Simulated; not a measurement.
# Charge state −1 of Mg_i (8-fold void) in MgO (Fm-3m), part 2 of 3

Wanted: the geometry of Mg_i (8-fold void) at charge −1 in MgO (Fm-3m), and the states that it brings. We take a cell of 54 host atoms with 1 Mg put in.

Plane-wave PAW DFT, r2SCAN; relaxation and single points of a defect supercell at fixed charge in a uniform background.

So far: Starting point; Relaxation, r2SCAN.

## 3. Single point on the relaxed structure

Level of this step: plane-wave PAW DFT, r2SCAN; single point of a charged defect supercell on the structure relaxed with r2SCAN; PAW set soft_1.

The relaxed structure is kept and the sampling changed to a 2×2×2 shifted mesh. This run also reports how far each state near the gap is spread, and the spin density at the nuclei.

The sampling is now a 2×2×2 shifted mesh.

qm1_M1.point/input.yaml

```yaml
crystal:
  checkpoint: "../qm1_M1.relax.run"
  host: checkpoint
total_charge: -1
basis:
  ecutwfc: 500
  xc_grid: 2
hamiltonian:
  xc: r2scan
  pseudopotentials: { kind: paw, paw: { folder: soft_1 } }
kpoints:
  mp_grid: { grid: [2, 2, 2], shift: [0.5, 0.5, 0.5] }
magnetization:
  spin_polarized: true
  initial_magnetization: 1
  spin_locking: { lock_magnetization: hard }
scf:
  occupations: { method: fermi_dirac, width: 0.01 }
  max_iter: 80
output:
  forces: true
  eigenvalues: true
  charged_corrections:
    epsilon: 3.24
    static_epsilon: 10.37
    defect_position: [0.25, 0.25, 0.916667]
  eigenstates: { localisation: true }
  populations: true
  efg: {}
checkpoint:
  read: "../qm1_M1.relax.run"
  write: "../qm1_M1.point.run"
  compress: false
  write_wavefunctions: false
  write_every: 100000
```

Command:

```bash
dft run input.yaml --threads 4 --pin off --max-ram 7536MiB --backend cpu --events-out ev --progress --plain --runs-dir out
```

Numbers of over 12 decimals in the logs are rounded to 6 here.

Output:

```text
[...]
crystal.checkpoint: the structure is that of <dir>, a `relax` run, at its step 10: its result, under r2scan at a charge of -1 e; 55 atoms read, 0 with a starting moment; crystal.structure_sha256 for this input is
[...]
Crystal: 55 atoms, lattice volume = 502.776 Å³
Basis set: ecut = 500 eV, 12675 PW (Γ), exchange–correlation on 144×144×144 points (8 copies of the dense FFT grid, shifted against one another)
Bands: 277, of which v1, the nominal top of the filled ones, is band 222 counted from 1 (221 counted from 0)
Symmetry: 1 space group operations
[...]
k-points: 4 of 8 (time reversal used)
[...]
Stability of the state it starts from, as read at its close in the collinear treatment: not read, because the mixer in use, unlike msr1, does not test its closes by its own steps (another_mixer); its run was given moments
Starting moments: Σ|m| = 1 μB on 55 of 55 sites; this step starts from the density that it was given
[...]
SCF iter  12: F=-69353.759942 eV  HF=-69353.759942 eV  |F-HF|=6.05e-9  |Δ(HF+E_count)|=   6.24e-8  Δρ=8.87e-7 (↑8.24e-7 ↓8.87e-7)  dr2=1.04e-8  dr2_τ=1.48e-10  dr2_m=2.05e-10  M=1.000 μB ∫|m|=1.039 μB  ethr=1.03e-11  ⟨swp⟩=4.8  Hψ=7323  notcnv=0
SCF 1 converged in 12 iterations: F = -69353.759942 eV  dr2 = 1.04e-8
[...]
this state was not tested for a lower state beside it, because the mixer in use, unlike msr1, does not test its closes by its own steps (another_mixer; see scf.mixing.algorithm and scf.lower_state_search)
SCF converged after 12 iterations
Magnetization: 1.0000 μB (222.0000 up, 221.0000 down)
Absolute magnetization: 1.0352 μB (∫|ρ↑−ρ↓|, with the PAW one-centre terms)
[...]
Per-site moments (μB) at R_I (Å): [(0.0028024, 0.798470), (0.010812, 0.881567), (0.00649914, 0.859475), [... 52 left out ...]
Free energy (F): -69353.759942 eV
[...]
Internal energy: -69353.759942 eV  (E = F + TS)
E sigma→0 (E₀):  -69353.759942 eV
Fermi energy:    15.017194 (↑ 15.349889, ↓ 14.489842) eV
[...]
--- Forces (eV/Å), atoms counted from 1 ---
  atom   1  Mg     0.03629939     0.03525270     0.09542023
  atom   2  O      0.10316998     0.10970911    -0.00932611
  [... 3 atoms left out ...]
  atom   6  O      0.00632767     0.02143792    -0.52882682
  atom   7  Mg    -0.10847953    -0.01666197     0.11155090
  [... 4 atoms left out ...]
  atom  12  O      0.52573160     0.17703815     0.00197947
  [... 6 atoms left out ...]
  atom  19  Mg    -0.00905542    -0.10683030     0.10998332
  [... 3 atoms left out ...]
  atom  23  Mg     0.18110043     0.03330393     0.18544642
  atom  24  O      0.17653056     0.52112858    -0.00849290
  atom  25  Mg    -0.13133258    -0.13076838    -0.02671311
  [... 3 atoms left out ...]
  atom  29  Mg     0.18802753     0.19778287    -0.14622877
  [... 25 atoms left out ...]
  atom  55  Mg    -0.18727472    -0.19359273     0.14341574
  max |Σ_I F_I| component: 5.59e-3 eV/Å
--- PAW observables at the nuclei: V_zz in 10²¹ V/m², potentials from the cell's mean, atoms counted from 1 ---
  [... 2 lines on atoms farther from the defect left out ...]
  atom   2  O  V_zz =    +0.985200   η = 0.1347   by run symmetry: allowed
            electrostatic potential = -624.551215 V   contact ρ = 2155.112455 e/Å³   contact ρ_s (e/Å³): all electrons +0.959588, valence +0.927890
  [... 6 lines on atoms farther from the defect left out ...]
  atom   6  O  V_zz =    -4.267928   η = 0.0895   by run symmetry: allowed
[...]
atom   7  Mg V_zz =    +0.913590   η = 0.8856   by run symmetry: allowed
[...]
atom  12  O  V_zz =    -4.262398   η = 0.1704   by run symmetry: allowed
[...]
atom  19  Mg V_zz =    +0.922744   η = 0.8526   by run symmetry: allowed
[...]
atom  23  Mg V_zz =    -0.172262   η = 0.9205   by run symmetry: allowed
[...]
atom  24  O  V_zz =    -4.252451   η = 0.1702   by run symmetry: allowed
[...]
atom  25  Mg V_zz =    +0.971630   η = 0.7581   by run symmetry: allowed
[...]
atom  29  Mg V_zz =    +1.554299   η = 0.1631   by run symmetry: allowed
[...]
atom  55  Mg V_zz =    +1.547831   η = 0.1343   by run symmetry: allowed
[...]
--- Charged-cell corrections in eV (Makov–Payne, q = -1.000 e, ε = 3.240 of the electrons, 10.370 with the ions) ---
[...]
E_corr1          = +0.807157  (monopole, q²α_M/2εL)
  F Makov-Payne    = n/a  (the rows are of the electrons' constant alone; dft place-levels tells what screens the charge)
[...]
--- Band table (eV; the first three rows and the last of 8) ---
[...]
[... further k-points left out ...]
--- Löwdin populations: 55 sites ---
  site symbol       q [e]    m [muB]
     0     Mg      8.4530     0.0160
     1      O      7.4292     0.0120
  [... 3 atoms left out ...]
     5      O      7.4574     0.0154
     6     Mg      8.4692     0.0188
  [... 4 atoms left out ...]
    11      O      7.4571     0.0157
  [... 6 atoms left out ...]
    18     Mg      8.4698     0.0191
  [... 3 atoms left out ...]
    22     Mg      8.4773     0.0069
    23      O      7.4570     0.0157
    24     Mg      8.4668     0.0123
  [... 3 atoms left out ...]
    28     Mg      8.8896     0.0688
  [... 25 atoms left out ...]
    54     Mg      8.8897     0.0689
  spilling = 0.009128 (of n_electrons = 443.000000)
```

Run time: 3.1 min. Hardware: 4 threads of Intel Xeon Platinum 8259CL at 2.50GHz (Skylake/Cascade Lake), shared host; peak memory 4 GiB.

Under r2SCAN at a 2×2×2 shifted mesh the largest force component on this structure is 0.53 eV/Å, so it isn't at rest in these settings.

States next to the filling edge at the first k-point, on the run's own zero (eigenstates.tsv). The participation number counts the atoms that a state is spread over, of 55; bands count from 0.

```
spin  band  energy (eV)  occupation  participation  largest share on  share
down   215        7.589        1.00           17.0               O10   0.11
down   216        7.649        1.00           24.0                O6   0.07
down   217        7.725        1.00           19.1                O6   0.11
down   218        7.894        1.00           28.6               O52   0.05
down   219        7.988        1.00           24.5                O6   0.07
down   220       13.508        1.00           24.5              Mg29   0.11
down   221       14.946        0.00           25.9              Mg29   0.11
down   222       15.886        0.00           41.4              Mg29   0.05
down   223       16.230        0.00           26.8              Mg55   0.07
down   224       16.327        0.00           43.0               O28   0.04
down   225       16.633        0.00           46.5               O26   0.05
  up   216        7.623        1.00           24.5                O6   0.07
  up   217        7.695        1.00           19.5                O6   0.10
  up   218        7.870        1.00           28.5               O52   0.05
  up   219        7.958        1.00           24.8                O6   0.07
  up   220       13.227        1.00           16.2              Mg29   0.15
  up   221       14.675        1.00           31.3              Mg29   0.10
  up   222       15.787        0.00           42.1              Mg29   0.05
  up   223       16.095        0.00           25.2              Mg55   0.07
  up   224       16.244        0.00           42.6              Mg29   0.04
  up   225       16.539        0.00           46.4               O26   0.05
  up   226       16.632        0.00           48.4                O4   0.03
```

Valence electrons by atom (Löwdin), nearest atoms first, with the excess over far atoms of the same element, which can also hold differences between inequivalent host sites (the log counts sites from 0):

```
atom  distance from the centre (Å)  electrons  excess
Mg55                          0.68      8.890   0.425
  O2                          1.78      7.429  -0.015
  O6                          1.89      7.457   0.013
 O12                          1.89      7.457   0.013
 O24                          1.89      7.457   0.013
Mg19                          2.02      8.470   0.005
 Mg7                          2.02      8.469   0.004
Mg25                          2.02      8.467   0.002
```

The atoms' spheres hold 0.43 of the 1 μB, none over 0.02 μB.

Isotropic hyperfine couplings from the contact spin densities (Fermi contact term with core polarisation, no dipolar part), the largest:

```
atom  isotope  distance from the centre (Å)  contact spin density (e/Å³)  A (MHz)
 O50      17O                          5.48                         1.10    -99.0
 O26      17O                          5.35                        0.965    -86.7
  O2      17O                          1.78                        0.960    -86.2
 O32      17O                          3.52                        0.803    -72.1
 O14      17O                          3.52                        0.797    -71.6
 O44      17O                          3.52                        0.796    -71.5
 O38      17O                          3.52                        0.791    -71.1
 O36      17O                          3.49                        0.787    -70.7
 O16      17O                          4.57                        0.784    -70.4
 O48      17O                          3.49                        0.776    -69.7
```

[end of part 2 of 3]

[Logs are printed without paths, hosts, clocks, repeated set-up lines and the standing remarks that a program may print on its own settings, such as how far it seeks lower states.]

[Hosts, paths, dates, database ids (printed as entryN), source tags and the programs' standing remarks are cut or masked in the printed files.]

[A defect's name tells the site on which it was built; relaxed atoms can leave that site.]

[For some hosts the program warned that the k-mesh of the response run may be too coarse for force constants and the static dielectric constant; such warnings are not shown here.]
